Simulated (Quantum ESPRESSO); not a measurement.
# MgO (Periclase): what a setting does to the phonons

Aim: how the phonons of MgO (Periclase) move with one setting, and at what cost.

Method: DFT LDA, scalar-relativistic, plane waves, PseudoDojo norm-conserving pseudopotentials, in Quantum ESPRESSO 7.5.

**What experiment says.**

“Fully strained epitaxial Ti1-xMgxN(001) layers” (2019, arxiv:1901.10525) reports for MgO, rock salt, by XRD reciprocal space map, 113 reflection (commercial single-crystal MgO(001) substrate): lattice constant a (cubic lattice constant of substrate) 4.212 ± 0.001 Å.

“Infrared Optical Properties of Ferropericlase (Mg1-xFexO): Experiment and Theory” (2007, arxiv:0704.2267) reports for MgO, rocksalt, by infrared reflectance, oscillator fit (wedged single crystal slab, 295 K): ε∞ (high-frequency dielectric constant) 2.95 ± 0.1; infrared mode (TO phonon at Gamma (T1u)) 396.5 cm⁻¹.

The database entry behind the starting cell differs from later determinations by our own check (about 0.1 % long), so it need not match the best structure at ambient conditions.

## Step 1: Starting point

Symmetry: Fm-3m, No. 225, cubic system. Conventional cell: a = 4.217 Å, b = 4.217 Å, c = 4.217 Å, α = 90.00°, β = 90.00°, γ = 90.00°. Mg has 6 O at 2.11 Å nearest. O has 6 Mg at 2.11 Å nearest. Farther neighbours and most contacts between anions are not listed.

## Step 2: A first look

A cheap run with smearing and empty bands tells whether the crystal has a gap, which decides between fixed occupations and smearing later on.

File probe.in:

```
&CONTROL
  calculation = 'scf'
  prefix      = 'x'
  outdir      = './tmp'
  pseudo_dir  = './pseudo'
  tprnfor     = .true.
  tstress     = .true.
  verbosity   = 'high'
/
&SYSTEM
  ibrav       = 2
  celldm(1)   = 7.96897507
  nat         = 2
  ntyp        = 2
  ecutwfc     = 92.0
  occupations = 'smearing'
  smearing    = 'gaussian'
  degauss     = 0.01
/
&ELECTRONS
  conv_thr         = 1.0d-07
  mixing_beta      = 0.7
  electron_maxstep = 100
/
ATOMIC_SPECIES
 Mg     24.3050  Mg.upf
 O      15.9990  O.upf
ATOMIC_POSITIONS crystal
 Mg     0.000000000   0.000000000   0.000000000
 O      0.500000000   0.500000000   0.500000000
K_POINTS automatic
 8 8 8 0 0 0
```

On the command line:

```bash
$ OMP_NUM_THREADS=1 mpirun -n 4 pw.x -nk 4 -in probe.in > probe.out
```

Log:

```text
[banners, grids, parts of the stress and lines that vanish by symmetry left out]
Program PWSCF v.7.5
     bravais-lattice index     =            2
     lattice parameter (alat)  =       7.9690  a.u.
[...]
kinetic-energy cutoff     =      92.0000  Ry
     charge density cutoff     =     368.0000  Ry
     scf convergence threshold =      1.0E-07
[...]
Exchange-correlation= SLA  PW   NOGX NOGC
                           (   1   4   0   0   0   0   0)
[...]
48 Sym. Ops., with inversion, found
[...]
(     0          1          0      )
                  (     0          0          1      )
[...]
(  0.0000000  1.0000000  0.0000000 )
                  (  0.0000000  0.0000000  1.0000000 )
[...]
(     1          0         -1      )
                  (     0          0         -1      )
[...]
(  0.0000000 -1.0000000  0.0000000 )
[...]
(     0          1         -1      )
                  (     0          1          0      )
[...]
( -1.0000000  0.0000000  0.0000000 )
                  (  0.0000000  1.0000000  0.0000000 )
[...]
number of k points=    29  Gaussian smearing, width (Ry)=  0.0100
[...]
End of self-consistent calculation
[...]
the Fermi energy is    10.1911 ev
!    total energy              =    -151.83408226 Ry
[...]
convergence has been achieved in   7 iterations
[...]
atom    1 type  1   force =     0.00000000    0.00000000   -0.00000000
     atom    2 type  2   force =     0.00000000    0.00000000    0.00000000
[...]
Total force =     0.000000     Total SCF correction =     0.000000
[...]
total   stress  (Ry/bohr**3)                   (kbar)     P=      -64.73
[...]
XML data file, charge density, pseudopotentials, collected wavefunctions

   JOB DONE.
```

Elapsed: 2.5 s, on 4 MPI ranks of Arm Neoverse V2, shared host; 9.6 s of CPU time.

This step gave:

```
volume per atom   : 9.374 Å³
pressure          : -6.473 GPa
gap on the k-mesh : 4.655 eV
```

A gap of 4.7 eV opens on this mesh, so the crystal is taken as an insulator; the start stands at -6.5 GPa.

## Step 3: Relaxation

The relaxation runs at a cutoff a fifth above that of the response, since stress converges more slowly with the basis than frequencies do. Forces and stress are brought to rest with tight thresholds.

File relax.in:

```
&CONTROL
  calculation   = 'vc-relax'
  prefix        = 'x'
  outdir        = './tmp'
  pseudo_dir    = './pseudo'
  tprnfor       = .true.
  tstress       = .true.
  forc_conv_thr = 2.0d-05
  etot_conv_thr = 1.0d-07
  nstep         = 40
/
&SYSTEM
  ibrav       = 2
  celldm(1)   = 7.96897507
  nat         = 2
  ntyp        = 2
  ecutwfc     = 110
  occupations = 'fixed'
  nbnd        = 10
/
&ELECTRONS
  conv_thr         = 1.0d-11
  mixing_beta      = 0.7
  electron_maxstep = 100
/
&IONS
/
&CELL
  press_conv_thr = 0.2
/
ATOMIC_SPECIES
 Mg     24.3050  Mg.upf
 O      15.9990  O.upf
ATOMIC_POSITIONS crystal
 Mg     0.000000000   0.000000000   0.000000000
 O      0.500000000   0.500000000   0.500000000
K_POINTS automatic
 8 8 8 0 0 0
```

On the command line:

```bash
$ OMP_NUM_THREADS=1 mpirun -n 4 pw.x -nk 4 -in relax.in > relax.out
```

Log:

```text
[banners, grids, parts of the stress and lines that vanish by symmetry left out]
[banner, memory and clock lines left out]
Program PWSCF v.7.5

[...]
kinetic-energy cutoff     =     110.0000  Ry
     charge density cutoff     =     440.0000  Ry
     scf convergence threshold =      1.0E-11
[...]
energy convergence thresh.=      1.0E-07
     force convergence thresh. =      2.0E-05
     press convergence thresh. =      2.0E-01
     Exchange-correlation= SLA  PW   NOGX NOGC
                           (   1   4   0   0   0   0   0)
[...]
48 Sym. Ops., with inversion, found
[...]
number of k points=    29
[...]
End of self-consistent calculation
[...]
highest occupied, lowest unoccupied level (ev):     7.6475   12.3031
!    total energy              =    -151.83410702 Ry
[...]
convergence has been achieved in  13 iterations
[...]
atom    1 type  1   force =     0.00000000    0.00000000    0.00000000
     atom    2 type  2   force =     0.00000000    0.00000000    0.00000000
     Total force =     0.000000     Total SCF correction =     0.000000
[...]
total   stress  (Ry/bohr**3)                   (kbar)     P=      -64.28
[...]
number of bfgs steps    =   0
[...]
CELL_PARAMETERS (alat=  7.96897507)
[...]
ATOMIC_POSITIONS (crystal)
Mg               0.0000000000        0.0000000000        0.0000000000
O                0.5000000000        0.5000000000        0.5000000000
[...]
New effective cutoffs (rho, wfc):  449.28  112.43
[...]
End of self-consistent calculation
[...]
highest occupied, lowest unoccupied level (ev):     8.0585   13.0422
!    total energy              =    -151.83520429 Ry
[...]
convergence has been achieved in   7 iterations
[...]
atom    1 type  1   force =    -0.00000000    0.00000000   -0.00000000
     atom    2 type  2   force =     0.00000000   -0.00000000    0.00000000
     Total force =     0.000000     Total SCF correction =     0.000000
[...]
total   stress  (Ry/bohr**3)                   (kbar)     P=      -12.96
[...]
number of bfgs steps    =   1
[...]
CELL_PARAMETERS (alat=  7.96897507)
[...]
ATOMIC_POSITIONS (crystal)
Mg              -0.0000000000       -0.0000000000        0.0000000000
O                0.5000000000        0.5000000000        0.5000000000
[...]
New effective cutoffs (rho, wfc):  451.73  113.04
[...]
End of self-consistent calculation
[...]
highest occupied, lowest unoccupied level (ev):     8.1623   13.2293
!    total energy              =    -151.83524545 Ry
[...]
convergence has been achieved in   7 iterations
[...]
atom    1 type  1   force =    -0.00000000   -0.00000000    0.00000000
     atom    2 type  2   force =     0.00000000    0.00000000   -0.00000000
     Total force =     0.000000     Total SCF correction =     0.000000
[...]
total   stress  (Ry/bohr**3)                   (kbar)     P=        0.87
[...]
number of bfgs steps    =   2
[...]
CELL_PARAMETERS (alat=  7.96897507)
[...]
ATOMIC_POSITIONS (crystal)
[...]
New effective cutoffs (rho, wfc):  451.57  113.00
[...]
End of self-consistent calculation
[...]
highest occupied, lowest unoccupied level (ev):     8.1558   13.2176
!    total energy              =    -151.83524563 Ry
[...]
convergence has been achieved in   5 iterations
[...]
atom    1 type  1   force =     0.00000000    0.00000000   -0.00000000
     atom    2 type  2   force =    -0.00000000   -0.00000000   -0.00000000
     Total force =     0.000000     Total SCF correction =     0.000000
[...]
total   stress  (Ry/bohr**3)                   (kbar)     P=       -0.01
[...]
number of bfgs steps    =   3
[...]
small trust_radius: resetting bfgs history
[...]
CELL_PARAMETERS (alat=  7.96897507)
[...]
ATOMIC_POSITIONS (crystal)
[...]
New effective cutoffs (rho, wfc):  451.57  113.00
[...]
End of self-consistent calculation
[...]
highest occupied, lowest unoccupied level (ev):     8.1559   13.2177
!    total energy              =    -151.83524563 Ry
[...]
convergence has been achieved in   1 iterations
[...]
atom    1 type  1   force =     0.00000000    0.00000000   -0.00000000
     atom    2 type  2   force =     0.00000000   -0.00000000    0.00000000
     Total force =     0.000000     Total SCF correction =     0.000000
[...]
total   stress  (Ry/bohr**3)                   (kbar)     P=        0.00
[...]
bfgs converged in   5 scf cycles and   4 bfgs steps
[...]
End of BFGS Geometry Optimization
     Final enthalpy           =    -151.8352456309 Ry
     File ./tmp/x.bfgs deleted, as requested
[...]
CELL_PARAMETERS (alat=  7.96897507)
[...]
ATOMIC_POSITIONS (crystal)
Mg               0.0000000000        0.0000000000        0.0000000000
O                0.5000000000        0.5000000000        0.5000000000
[...]
Final scf calculation at the relaxed structure.
[...]
kinetic-energy cutoff     =     110.0000  Ry
     charge density cutoff     =     440.0000  Ry
     scf convergence threshold =      1.0E-13
[...]
press convergence thresh. =      2.0E-01
     Exchange-correlation= SLA  PW   NOGX NOGC
                           (   1   4   0   0   0   0   0)
[...]
48 Sym. Ops., with inversion, found
[...]
number of k points=    29
[...]
End of self-consistent calculation
[...]
highest occupied, lowest unoccupied level (ev):     8.1559   13.2177
!    total energy              =    -151.83524372 Ry
[...]
convergence has been achieved in  12 iterations
[...]
atom    1 type  1   force =     0.00000000    0.00000000    0.00000000
     atom    2 type  2   force =     0.00000000    0.00000000    0.00000000
     Total force =     0.000000     Total SCF correction =     0.000000
[...]
total   stress  (Ry/bohr**3)                   (kbar)     P=        0.02
[...]
XML data file, charge density, pseudopotentials, collected wavefunctions
```

Run time: 14 s. Hardware: 4 MPI ranks; 55 s of CPU time.

Step by step:

```tsv
step	energy less that of the first step (eV)	largest force (eV/Å)	pressure (GPa)	volume (Å³)
1	0.0000	0.0000	-6.43	18.75
2	-0.0149	0.0000	-1.30	18.14
3	-0.0155	0.0000	0.09	17.99
4	-0.0155	0.0000	0.00	18.00
5	-0.0155	0.0000	0.00	18.00
6	-0.0155	0.0000	0.00	18.00
```

```tsv
conventional cell, symmetrised	before	after	change
a (Å)	4.217	4.160	-1.3 %
b (Å)	4.217	4.160	-1.3 %
c (Å)	4.217	4.160	-1.3 %
volume (Å³/atom)	9.37	9.00	-4.0 %
```

Final coordinates:

```
CELL_PARAMETERS angstrom
-2.08016 0.00000 2.08016
0.00000 2.08016 2.08016
-2.08016 2.08016 0.00000
ATOMIC_POSITIONS crystal
Mg 0.00000 0.00000 0.00000
O 0.50000 0.50000 0.50000
```

The last row of the table of steps is pw.x's closing run on a basis chosen anew for the final cell, so its energy can jump.

Read from the output:

```yaml
volume_per_atom: 9.001 Å³
pressure: 0.002 GPa
gap_on_the_k_mesh: 5.062 eV
```

The volume changes by -4.0 % from the cell with which this run began.

## Step 4: Ground state

Perturbation theory inherits every error of the wavefunctions, so the threshold is set near the limit of the arithmetic. With a gap, occupations are fixed, which also allows the response to an electric field.

File scf.in:

```
&CONTROL
  calculation = 'scf'
  prefix      = 'x'
  outdir      = './tmp'
  pseudo_dir  = './pseudo'
  tprnfor     = .true.
  tstress     = .true.
/
&SYSTEM
  ibrav       = 2
  celldm(1)   = 7.86185396
  nat         = 2
  ntyp        = 2
  ecutwfc     = 92.0
  occupations = 'fixed'
  nbnd        = 10
/
&ELECTRONS
  conv_thr         = 1.0d-12
  mixing_beta      = 0.7
  electron_maxstep = 100
/
ATOMIC_SPECIES
 Mg     24.3050  Mg.upf
 O      15.9990  O.upf
ATOMIC_POSITIONS crystal
 Mg     0.000000000   0.000000000   0.000000000
 O      0.500000000   0.500000000   0.500000000
K_POINTS automatic
 8 8 8 0 0 0
```

On the command line:

```bash
$ OMP_NUM_THREADS=1 mpirun -n 4 pw.x -nk 4 -in scf.in > scf.out
```

Log:

```text
[banners, grids, parts of the stress and lines that vanish by symmetry left out]
[banner, memory and clock lines left out]
Program PWSCF v.7.5

[...]
kinetic-energy cutoff     =      92.0000  Ry
     charge density cutoff     =     368.0000  Ry
     scf convergence threshold =      1.0E-12
[...]
Exchange-correlation= SLA  PW   NOGX NOGC
                           (   1   4   0   0   0   0   0)
[...]
48 Sym. Ops., with inversion, found
[...]
number of k points=    29
[...]
End of self-consistent calculation
[...]
highest occupied, lowest unoccupied level (ev):     8.1559   13.2177
!    total energy              =    -151.83521845 Ry
[...]
convergence has been achieved in  12 iterations
[...]
atom    1 type  1   force =     0.00000000    0.00000000    0.00000000
     atom    2 type  2   force =     0.00000000    0.00000000    0.00000000
     Total force =     0.000000     Total SCF correction =     0.000000
[...]
total   stress  (Ry/bohr**3)                   (kbar)     P=       -0.08
[...]
XML data file, charge density, pseudopotentials, collected wavefunctions
```

Wall time 3.1 s (4 MPI ranks).

Read from the output:

```
pressure : -0.008 GPa
```

The cell stands at -0.008 GPa, close enough for phonons.

[end of part 1 of 4]

[Host names and launcher messages were left out of these logs when they were recorded.]

[Logs are printed without paths, hosts, clocks, repeated set-up lines and the standing remarks that a program may print on its own settings, such as how far it seeks lower states.]

[Hosts, paths, dates, database ids (printed as entryN), source tags and the programs' standing remarks are cut or masked in the printed files.]
